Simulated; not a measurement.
# MgI2: band edges against volume

How does the volume move the gap of MgI2?

Program: an electronic-structure code. Level of theory: DFT LDA, scalar-relativistic, plane waves, PAW. Results are calculated unless marked as measured.

The database entry behind the starting cell has ideal inner coordinates that were not refined, so it need not match the best structure at ambient conditions.

## (1) The starting structure

The structure is trigonal, space group P-3m1 (No. 164). The conventional cell has a = 4.140 Å, b = 4.140 Å, c = 6.880 Å, α = 90.00°, β = 90.00°, γ = 120.00°. Nearest to Mg lie 6 I at 2.94 Å. Nearest to I lie 3 Mg at 2.94 Å. Farther neighbours and most contacts between anions are not listed.

## (2) The cell as tabulated

The cell keeps its given size, so that the results do not carry the functional's error in volume. The ions relax in it.

File input.yaml:

```yaml
crystal:
  lattice:
    - [4.14, 0.0, 0.0]
    - [-2.07, 3.585345, 0.0]
    - [0.0, 0.0, 6.88]
  atoms:
    - { symbol: Mg, position: [0.0, 0.0, 0.0] }
    - { symbol: I, position: [0.333333, 0.666667, 0.25] }
    - { symbol: I, position: [0.666667, 0.333333, 0.75] }
kpoints:
  mp_grid: { grid: [6, 6, 4] }
hamiltonian:
  xc: lda
scf:
  occupations: { method: gaussian, width: 0.02 }
output:
  forces: true
  stress: true
  eigenvalues: true
  populations: true
  write_density: true
  write_potential: true
  elf: true
  volumetric_format: npy
relax:
  adjacent_minimum: "off"
  f_tol: 0.001
  max_steps: 60
```

Launch:

```bash
> dft run input.yaml --threads 4 --pin off --max-ram 8192MiB --backend cpu --events-out ev --progress --plain --runs-dir out
```

Numbers of over 12 decimals in the logs are rounded to 6 here.

Log:

```text
Warning: the atoms were moved onto the symmetric positions of the space group found under crystal.symmetry.tolerance 1.0e-5 (fractional; no operation is sought that the atoms, as they stand in a round, miss by more than twice it, and no atom is moved by as much as it), and the run uses the moved positions. Before a round's move an operation carried an atom to 4.14e-6 Å from where it should land, the largest such dist [...]
Warning: output.stress: scf.convergence.dr2_threshold = 1e-9 eV (the default of a walk held to its f_tol) is looser than the 3e-10 eV advised for a printed stress (1e-10 eV for each atom of the cell: 3). What an SCF threshold leaves in a stress goes as its square root, and in the free energy as the threshold itself, and one threshold admits the most on a small cell: [figures from the program's tests cut] Every solve  [...]
Engine: dft, aarch64-unknown-linux-gnu
Pseudopotentials: kind: paw
Pseudopotential: Mg, paw, valence charge 10, recommended cutoff 420 eV (normal), Mg.paw
Pseudopotential: I, paw, valence charge 17, recommended cutoff 420 eV (normal), I.paw
Functional definition: SPW92
  exchange = slater_x
  correlation = pw_c
Crystal: 3 atoms, lattice volume = 102.122 Å³
Basis set: ecut = 420 eV, 1979 PW (Γ)
Bands: 27, of which v1, the nominal top of the filled ones, is band 22 counted from 1 (21 counted from 0)
Symmetry: 12 space group operations
Space group: P-3m1 (ITA 164), of the structure as read, at distance tolerance 4.7e-5 Å
k-points: 24 of 144
Non-local potential: Mg, projectors of the file, l = 0: 3, l = 1: 2, l = 2: 1
Non-local potential: I, projectors of the file, l = 0: 2, l = 1: 2, l = 2: 2, l = 3: 2
PAW form: soft (Blöchl's): semilocal exchange-correlation on the pseudo side does not see the compensation charge
PAW frozen core: Mg, regenerated for the run's functional, and the local potential with it (the file was generated under x = pbe(κ = 0.804, μ = 0.219515), c = pbe(β = 0.066725))
PAW frozen core: I, regenerated for the run's functional, and the local potential with it (the file was generated under x = pbe(κ = 0.804, μ = 0.219515), c = pbe(β = 0.066725))
PAW one-centre angular grid: Mg, 110 points (default); XC on 64 Gauss nodes
PAW one-centre angular grid: I, 590 points (default); XC on 64 Gauss nodes
Initial density: superposition of atomic densities (neutral atoms: chi_scale 0, normalization atom), corrected by the library's trained network
Initial wavefunctions: pseudopotential atomic-orbital guess
Functional: x = slater, c = lda
SCF iter   1: F=—  HF=-16616.495593 eV  |F-HF|=—  |Δ(HF+E_count)|=         —  Δρ=4.67e-3  dr2=7.26e-3  ethr=1.77e-3  ⟨swp⟩=8.0  Hψ=3296  notcnv=0
preconditioner: auto → Resta (q_TF=auto, 2.371 Å⁻¹)  ε∞=3.1  [insulator: Δε(μ)=3.325 eV  Ē_g=10.035 eV  σ=0.020 eV  W_gap=1.00  n_scr=22 (ndim 8)  ℏωp=14.7 eV  f_vac=0.077  D(μ)=0.00/eV (n_scr^D=0)  ε∞_Penn≈3.1]
SCF iter   2: F=—  HF=-16616.491182 eV  |F-HF|=—  |Δ(HF+E_count)|=   4.41e-3  Δρ=2.23e-3  dr2=2.24e-3  ethr=1.65e-5  ⟨swp⟩=2.2  Hψ=1472  notcnv=0  defer=23
SCF iter   3: F=—  HF=-16616.490823 eV  |F-HF|=—  |Δ(HF+E_count)|=   3.58e-4  Δρ=5.03e-4  dr2=2.28e-4  ethr=5.10e-6  ⟨swp⟩=2.0  Hψ=1245  notcnv=0  defer=23
SCF iter   4: F=—  HF=-16616.490790 eV  |F-HF|=—  |Δ(HF+E_count)|=   3.28e-5  Δρ=1.52e-4  dr2=2.26e-5  ethr=5.19e-7  ⟨swp⟩=3.0  Hψ=1128  notcnv=0  defer=23
SCF iter   5: F=—  HF=-16616.490792 eV  |F-HF|=—  |Δ(HF+E_count)|=   1.60e-6  Δρ=2.49e-5  dr2=9.05e-7  ethr=5.15e-8  ⟨swp⟩=1.3  Hψ=714  notcnv=0  defer=23
SCF iter   6: F=-16616.490792 eV  HF=-16616.490792 eV  |F-HF|=6.64e-9  |Δ(HF+E_count)|=   1.40e-7  Δρ=9.82e-6  dr2=9.26e-8  ethr=2.27e-10  ⟨swp⟩=14.5  Hψ=5182  notcnv=0
SCF 1 converged in 6 iterations: F = -16616.490792 eV  dr2 = 9.26e-8
  greatest PAW one-centre occupation: 1.000 electrons in one spin orbital (limit 2), on the Mg atom at site 0 (counted from 0), in its partial waves of l = 0
relax step   1: F+E_penalty+E_count = -16616.49079220 eV  Δ(F+E_penalty+E_count) = +0.000e0 eV  max|allowed force component| = 3.753e-1 eV/Å  Δτ_max = 0.0000 Å  (6 SCF iters, dr2 threshold 1.00e-7 eV, accepted)
Initial density: handed on by an earlier stage of this run
Initial wavefunctions: those handed on with the density
iter 1 solved again at ethr=5.15e-5 eV; its pass at ethr=3.10e-3 eV (dr2=2.26e-2 eV) is discarded
SCF iter   1: F=—  HF=-16616.514440 eV  |F-HF|=—  |Δ(HF+E_count)|=         —  Δρ=4.49e-3  dr2=1.75e-2  ethr=5.15e-5  ⟨swp⟩=2.0  Hψ=2870  notcnv=0  defer=24
preconditioner: auto → Resta (q_TF=auto, 2.371 Å⁻¹)  ε∞=3.1  [insulator: Δε(μ)=3.425 eV  Ē_g=10.246 eV  σ=0.020 eV  W_gap=1.00  n_scr=22 (ndim 8)  ℏωp=14.7 eV  f_vac=0.117  D(μ)=0.00/eV (n_scr^D=0)  ε∞_Penn≈3.1]
SCF iter   2: F=—  HF=-16616.510280 eV  |F-HF|=—  |Δ(HF+E_count)|=   4.16e-3  Δρ=2.44e-3  dr2=4.25e-3  ethr=3.98e-5  ⟨swp⟩=2.5  Hψ=838  notcnv=0  defer=24
SCF iter   3: F=—  HF=-16616.509086 eV  |F-HF|=—  |Δ(HF+E_count)|=   1.19e-3  Δρ=3.59e-4  dr2=2.39e-4  ethr=9.67e-6  ⟨swp⟩=2.1  Hψ=896  notcnv=0  defer=24
SCF iter   4: F=—  HF=-16616.509044 eV  |F-HF|=—  |Δ(HF+E_count)|=   4.20e-5  Δρ=1.18e-4  dr2=1.87e-5  ethr=5.44e-7  ⟨swp⟩=2.2  Hψ=843  notcnv=0  defer=24
SCF iter   5: F=-16616.509045 eV  HF=-16616.509045 eV  |F-HF|=1.14e-7  |Δ(HF+E_count)|=   5.54e-7  Δρ=2.05e-5  dr2=4.91e-7  ethr=2.00e-8  ⟨swp⟩=17.0  Hψ=5949  notcnv=0
SCF 2 converged in 5 iterations: F = -16616.509045 eV  dr2 = 4.91e-7
relax step   2: F+E_penalty+E_count = -16616.50904452 eV  Δ(F+E_penalty+E_count) = -1.825e-2 eV  max|allowed force component| = 2.437e-1 eV/Å  Δτ_max = 0.1232 Å  (5 SCF iters, dr2 threshold 8.81e-6 eV, accepted)
SCF iter   1: F=—  HF=-16616.521063 eV  |F-HF|=—  |Δ(HF+E_count)|=         —  Δρ=1.89e-3  dr2=3.28e-3  ethr=6.68e-5  ⟨swp⟩=5.5  Hψ=1915  notcnv=0  defer=24
preconditioner: auto → Resta (q_TF=auto, 2.371 Å⁻¹)  ε∞=3.1  [insulator: Δε(μ)=3.391 eV  Ē_g=10.173 eV  σ=0.020 eV  W_gap=1.00  n_scr=22 (ndim 8)  ℏωp=14.7 eV  f_vac=0.091  D(μ)=0.00/eV (n_scr^D=0)  ε∞_Penn≈3.1]
SCF iter   2: F=—  HF=-16616.520294 eV  |F-HF|=—  |Δ(HF+E_count)|=   7.69e-4  Δρ=9.89e-4  dr2=6.79e-4  ethr=7.45e-6  ⟨swp⟩=2.8  Hψ=1253  notcnv=0  defer=24
SCF iter   3: F=—  HF=-16616.520106 eV  |F-HF|=—  |Δ(HF+E_count)|=   1.88e-4  Δρ=2.05e-4  dr2=5.66e-5  ethr=1.54e-6  ⟨swp⟩=2.0  Hψ=730  notcnv=0  defer=24
SCF iter   4: F=-16616.520095 eV  HF=-16616.520095 eV  |F-HF|=3.06e-7  |Δ(HF+E_count)|=   1.08e-5  Δρ=5.08e-5  dr2=2.86e-6  ethr=8.44e-9  ⟨swp⟩=15.6  Hψ=5443  notcnv=0
SCF 3 converged in 4 iterations: F = -16616.520095 eV  dr2 = 2.86e-6
relax step   3: F+E_penalty+E_count = -16616.52009494 eV  Δ(F+E_penalty+E_count) = -1.105e-2 eV  max|allowed force component| = 2.254e-2 eV/Å  Δτ_max = 0.0505 Å  (4 SCF iters, dr2 threshold 3.71e-6 eV, accepted)
[...]
relax step   4: F+E_penalty+E_count = -16616.52019123 eV  Δ(F+E_penalty+E_count) = -9.628e-5 eV  max|allowed force component| = 6.456e-4 eV/Å  Δτ_max = 0.0042 Å  (4 SCF iters, dr2 threshold 3.17e-8 eV, accepted)
iter 1 solved again at ethr=1.41e-11 eV; its pass at ethr=3.10e-3 eV (dr2=6.20e-9 eV) is discarded
SCF iter   1: F=—  HF=-16616.520191 eV  |F-HF|=—  |Δ(HF+E_count)|=         —  Δρ=2.50e-6  dr2=6.20e-9  ethr=1.41e-11  ⟨swp⟩=1.0  Hψ=1872  notcnv=0
SCF iter   2: F=—  HF=-16616.520191 eV  |F-HF|=—  |Δ(HF+E_count)|=  3.49e-10  Δρ=1.38e-6  dr2=2.04e-9  ethr=1.41e-11  ⟨swp⟩=1.0  Hψ=624  notcnv=0
SCF iter   3: F=-16616.520191 eV  HF=-16616.520191 eV  |F-HF|=2.55e-11  |Δ(HF+E_count)|=  9.09e-11  Δρ=2.55e-7  dr2=1.01e-10  ethr=2.27e-12  ⟨swp⟩=7.0  Hψ=2999  notcnv=0
SCF 5 converged in 3 iterations: F = -16616.520191 eV  dr2 = 1.01e-10
relax step   5: F+E_penalty+E_count = -16616.52019123 eV  Δ(F+E_penalty+E_count) = -8.295e-10 eV  max|allowed force component| = 6.686e-4 eV/Å  Δτ_max = 0.0000 Å  (3 SCF iters, accepted)
SCF converged after 3 iterations
Free energy (F): -16616.520191 eV
Harris-Foulkes:  -16616.520191 eV  (|F-HF|=2.55e-11)
Internal energy: -16616.520191 eV  (E = F + TS)
E sigma→0 (E₀):  -16616.520191 eV
Fermi energy:    6.396614 eV
--- Per-component energies (eV) ---
  E_band       = -1131.885841
  E_kinetic    = 456.616386
  E_local      = -5877.546780  (includes V_loc(G=0)·N_el)
  E_nonlocal   = -74.786690
  E_hartree    = 2764.701537
  E_xc         = -283.907283
  E_vxc        = -295.435854  (∫ρ·V_xc dr)
  E_paw        = -9592.255817  (= ΣΔE_a)
  E_vpaw       = -870.135920  (= ΣTr[D̂ρ^β])
  E_aug_tail   = 0.000116  (compensation charges beyond the density's cutoff)
  E_ewald      = -4011.054570
  E_core_change = 1.712909  (= ΣΔE_core)
  E_smearing   = -0.000000  (= −TS)
  E_closure    = -0.000000  (closes the sum)
  Σ components = -16616.520191   (vs F -16616.520191, Δ=0.00e0)
--- Forces (eV/Å), atoms counted from 1 ---
  atom   1  Mg     0.00000000     0.00000000     0.00000000
  atom   2  I      0.00000000     0.00000000    -0.00066859
  atom   3  I      0.00000000    -0.00000000     0.00066859
  max |Σ_I F_I| component: 2.04e-30 eV/Å
--- Stress (GPa, compression-positive) ---
       -1.057041      -0.000000      -0.000000
        0.000000      -1.057041      -0.000000
       -0.000000      -0.000000      -0.622967
  P = ⅓ Tr σ = -0.9123 GPa (-9.123 kbar)
--- Band table (eV; the first three rows and the last of 24) ---
  k-point 0: bands = [... 18 lower, 4.2177, 4.6095, 4.6095, 4.6960, 8.2038, 9.3016, 11.3088, 11.3088, ... 1 higher]
  k-point 1: bands = [... 18 lower, 4.2558, 4.2558, 4.5698, 4.5698, 8.7347, 9.3505, 11.2159, 11.2159, ... 1 higher]
  k-point 2: bands = [... 18 lower, 4.3076, 4.3076, 4.5163, 4.5163, 9.1929, 9.3823, 11.1365, 11.1365, ... 1 higher]
  k-point 23: bands = [... 18 lower, 1.8476, 2.4381, 4.1332, 4.1332, 9.4721, 10.3975, 10.3975, 11.8854, ... 1 higher]
--- Relaxed structure (5 steps of the walk, 5 accepted, 0 SCFs on fresh bases) ---
  F+E_penalty+E_count = -16616.52019123 eV   max|allowed force component| = 6.686e-4 eV/Å
  atoms:
    - { symbol: Mg, position: [0, 0, 0.0] }
    - { symbol: I, position: [0.333333, 0.666667, 0.238822] }
    - { symbol: I, position: [0.666667, 0.333333, 0.761178] }
--- Löwdin populations: 3 sites ---
  site symbol       q [e]
     0     Mg      8.6427
     1      I     17.5628
     2      I     17.5628
  spilling = 0.005267 (of n_electrons = 44.000000)
```

The job ended after 3.6 s (4 threads of Arm Neoverse V2, shared host; peak memory 0.48 GiB; 13 s of CPU time).

Relaxation path:

| step | energy less that of the first step (eV) | largest force component (eV/Å) |
| --- | --- | --- |
| 1 | 0.0000 | 0.3753 |
| 2 | -0.0183 | 0.2437 |
| 3 | -0.0293 | 0.0225 |
| 4 | -0.0294 | 0.0006 |
| 5 | -0.0294 | 0.0007 |

Forces are held to the 12 operations that the run works with; a distortion that breaks them can't arise in this run.

The atoms that moved most (Å):

| atom | dx | dy | dz | length |
| --- | --- | --- | --- | --- |
| I2 | 0.000 | 0.000 | -0.077 | 0.077 |
| I3 | 0.000 | 0.000 | 0.077 | 0.077 |

The relaxed structure:

```cif
data_structure
_symmetry_space_group_name_H-M 'P 1'
_symmetry_Int_Tables_number 1
_cell_length_a 4.1400
_cell_length_b 4.1400
_cell_length_c 6.8800
_cell_angle_alpha 90.000
_cell_angle_beta 90.000
_cell_angle_gamma 120.000
_cell_volume 102.12
loop_
_atom_site_label
_atom_site_type_symbol
_atom_site_fract_x
_atom_site_fract_y
_atom_site_fract_z
_atom_site_occupancy
Mg1 Mg 0.00000 0.00000 0.00000 1
I2 I 0.33333 0.66667 0.23882 1
I3 I 0.66667 0.33333 0.76118 1
```

Numbers from this step:

| Item | Value |
| --- | --- |
| free energy | -16616.5202 eV |
| pressure | -0.9123 GPa |
| energy per atom | -5538.8401 eV |
| volume per atom | 34.04 Å³ |
| VBM k | 0, 0, 0 |
| CBM k | 0, -0.5, 0.25 |
| gap on the ground-state mesh | 3.402 eV |
| direct gap on the ground-state mesh | 3.508 eV |

ELF in the ac plane at fractional y = 0.333, with atoms of I within 0.2 Å of it. It is the smooth field of the valence electrons, not physical close to the nuclei.

Ten even steps from '0' (0.01) to '9' (0.81), each cell a mean:
```
21001357777764
41013688878887
63125898767789
73126987544689
84127876232478
73017876252478
73016887434688
62015888767889
41003799888998
10001479999985
00000035787631
00000001232100
13432000000000
56775310000002
78987520000014
89998731000036
89998741000036
89999841000036
99999741000036
89998631000025
68887410000013
34443210111011
11111112343321
```
Columns run along a (4.1 Å), rows up along c (6.9 Å). Atoms in or near the plane, at fractional coordinates: I at (0.67, 0.76).

Electrostatic potential energy in the ac plane at fractional y = 0.333, with atoms of I within 0.2 Å of it. With pseudopotentials it is smooth inside the atoms' cores, unlike the true potential.

Ten even steps from '_' (-13 eV) to '@' (11 eV), each cell a mean:
```
%%########%%%%%%%%##%%%%%%%%
%%%%####%%%%####++====**##%%
%%%%%%%%%%%%++::______..++##
%%%%%%%%%%##--__::++--__..**
%%@@@@@@%%**....%%@@@@--__==
%%@@@@@@%%**....@@@@@@==__==
%%@@@@@@@@##::__++##**....++
@@@@@@@@@@%%++..__..____==##
@@@@@@@@@@@@##**--::::==##%%
@@@@@@@@@@@@@@%%######%%@@@@
@@@@@@@@@@@@@@@@@@@@@@@@@@@@
@@@@@@@@@@@@@@@@@@@@@@@@@@@@
@@@@@@@@@@@@@@@@@@@@@@@@@@@@
@@@@@@@@@@@@@@@@@@@@@@@@@@@@
@@%%%%%%@@@@@@@@@@@@@@@@@@@@
%%######%%%%@@@@@@@@@@@@@@@@
%%##****##%%@@@@@@@@@@@@@@%%
##******##%%@@@@@@@@@@@@@@%%
%%##**####%%@@@@@@@@@@@@@@%%
%%######%%%%@@@@@@@@@@@@@@%%
%%######%%%%@@@@@@@@@@@@@@%%
%%########%%@@@@@@@@@@@@@@%%
%%########%%%%@@@@@@@@@@%%%%
```
Columns run along a (4.1 Å; values clipped at the 3rd and 97th percentile), rows up along c (6.9 Å). Atoms in or near the plane, at fractional coordinates: I at (0.67, 0.76).

Valence density in the ac plane at fractional y = 0.333, with atoms of I within 0.2 Å of it. It is the smooth field of the valence electrons, not physical close to the nuclei.

Values in e/Å³, 23 rows by 14 columns, each cell a mean:
```
 0  0  0  0  0  0  0  0  0  0  0  0  0  0
 0  0  0  0  0  0  0  0  0  1  0  0  0  0
 0  0  0  0  0  0  0  1  1  1  1  1  0  0
 0  0  0  0  0  0  1  1  4  7  5  2  1  0
 0  0  0  0  0  0  1  3 11 16 13  5  1  0
 0  0  0  0  0  0  1  3 12 17 14  6  1  0
 0  0  0  0  0  0  1  2  6 10  7  3  1  0
 0  0  0  0  0  0  0  1  2  3  2  1  1  0
 0  0  0  0  0  0  0  0  1  1  1  0  0  0
 0  0  0  0  0  0  0  0  0  0  0  0  0  0
 0  0  0  0  0  0  0  0  0  0  0  0  0  0
 0  0  0  0  0  0  0  0  0  0  0  0  0  0
 0  0  0  0  0  0  0  0  0  0  0  0  0  0
 0  0  0  0  0  0  0  0  0  0  0  0  0  0
 0  0  0  0  0  0  0  0  0  0  0  0  0  0
 0  0  0  0  0  0  0  0  0  0  0  0  0  0
 0  0  0  0  0  0  0  0  0  0  0  0  0  0
 0  0  0  0  0  0  0  0  0  0  0  0  0  0
 0  0  0  0  0  0  0  0  0  0  0  0  0  0
 0  0  0  0  0  0  0  0  0  0  0  0  0  0
 0  0  0  0  0  0  0  0  0  0  0  0  0  0
 0  0  0  0  0  0  0  0  0  0  0  0  0  0
 0  0  0  0  0  0  0  0  0  0  0  0  0  0
```
Columns run along a (4.1 Å), rows up along c (6.9 Å). Atoms in or near the plane, at fractional coordinates: I at (0.67, 0.76).

## (3) Another volume, V/V0 1.06

Only what the input leaves free is relaxed, among it some of the cell's degrees of freedom.

The next volume of the series.

The cell differs from the one that the last finished run ended in (a 4.140 → 4.221 Å, b 4.140 → 4.221 Å, c 6.880 → 7.015 Å).

File input.yaml:

```yaml
crystal:
  lattice:
    - [4.2211969838, 0.0, 0.0]
    - [-2.1105984919, 3.6556638223, 0.0]
    - [0.0, 0.0, 7.0149362183]
  atoms:
    - { symbol: Mg, position: [0.0, 0.0, 0.0] }
    - { symbol: I, position: [0.3333333333, 0.6666666667, 0.2388216771] }
    - { symbol: I, position: [0.6666666667, 0.3333333333, 0.7611783229] }
kpoints:
  mp_grid: { grid: [6, 6, 4] }
hamiltonian:
  xc: lda
scf:
  occupations: { method: gaussian, width: 0.02 }
output:
  forces: true
  stress: true
  eigenvalues: true
relax:
  adjacent_minimum: "off"
  f_tol: 0.001
  max_steps: 60
  cell: { stress_tol: 0.02, fix: [volume] }
```

Log:

```text
[...]
Crystal: 3 atoms, lattice volume = 108.249 Å³
Basis set: ecut = 420 eV, 2105 PW (Γ)
Bands: 27, of which v1, the nominal top of the filled ones, is band 22 counted from 1 (21 counted from 0)
Symmetry: 12 space group operations
[...]
k-points: 24 of 144
[...]
F+E_penalty+E_count = -16616.49166796 eV   max|allowed force component| = 1.299e-4 eV/Å   (the final SCF, on the basis selected at the relaxed cell)
  cell:  # Å, volume = 108.2494 Å³
    - [4.118559, 0.0, 0.0]
    - [-2.059279, 3.566777, 0]
    - [0.0, 0, 7.368929]
  atoms:
    - { symbol: Mg, position: [0, 0, 7.418699566154575e-19] }
    - { symbol: I, position: [0.333333, 0.666667, 0.224279] }
    - { symbol: I, position: [0.666667, 0.333333, 0.775721] }
[key lines of the parts left out:]
SCF converged after 6 iterations
Free energy (F): -16616.491668 eV
Fermi energy:    5.729226 eV
P = ⅓ Tr σ = -0.7980 GPa (-7.980 kbar)
```

It took 5.7 s on 4 threads; peak memory 0.48 GiB.

Step by step:

| step | energy less that of the first step (eV) | largest force component (eV/Å) | pressure (GPa) | volume (Å³) |
| --- | --- | --- | --- | --- |
| 1 | 0.0000 | 0.2669 | -2.40 | 108.25 |
| 2 | -0.0221 | 0.1275 | -1.01 | 108.25 |
| 3 | -0.0318 | 0.0237 | -1.13 | 108.25 |
| 4 | -0.0352 | 0.0058 | -1.00 | 108.25 |
| 5 | -0.0365 | 0.0025 | -0.80 | 108.25 |
| 6 | -0.0365 | 0.0002 | -0.80 | 108.25 |
| 7* | -0.0365 | 0.0001 | -0.80 | 108.25 |

Relaxation steps marked * repeat the geometry before them on a plane-wave basis chosen anew for their cell, so energy and pressure can jump there.

The run keeps the 12 symmetry operations that it works with, so distortions that break them were not tested.

| conventional cell, symmetrised | before | after | change |
| --- | --- | --- | --- |
| a (Å) | 4.221 | 4.119 | -2.4 % |
| b (Å) | 4.221 | 4.119 | -2.4 % |
| c (Å) | 7.015 | 7.369 | +5.0 % |
| volume (Å³/atom) | 36.08 | 36.08 | +0.0 % |

The atoms that moved most (Å, as changes of fractional coordinates times the final cell):

| atom | dx | dy | dz | length |
| --- | --- | --- | --- | --- |
| I3 | 0.000 | 0.000 | 0.107 | 0.107 |
| I2 | 0.000 | 0.000 | -0.107 | 0.107 |

The relaxed structure:

```cif
data_structure
_symmetry_space_group_name_H-M 'P 1'
_symmetry_Int_Tables_number 1
_cell_length_a 4.1186
_cell_length_b 4.1186
_cell_length_c 7.3689
_cell_angle_alpha 90.000
_cell_angle_beta 90.000
_cell_angle_gamma 120.000
_cell_volume 108.25
loop_
_atom_site_label
_atom_site_type_symbol
_atom_site_fract_x
_atom_site_fract_y
_atom_site_fract_z
_atom_site_occupancy
Mg1 Mg 0.00000 0.00000 0.00000 1
I2 I 0.33333 0.66667 0.22428 1
I3 I 0.66667 0.33333 0.77572 1
```

The relaxation ends with a largest force component of 1.3e-4 eV/Å.

(Continued in part 2 of 4.)

[Launcher and loader lines and one remark on files are left out of these logs.]

[Logs are printed without paths, hosts, clocks, repeated set-up lines and the standing remarks that a program may print on its own settings, such as how far it seeks lower states.]

[Hosts, paths, dates, database ids (printed as entryN), source tags and the programs' standing remarks are cut or masked in the printed files.]
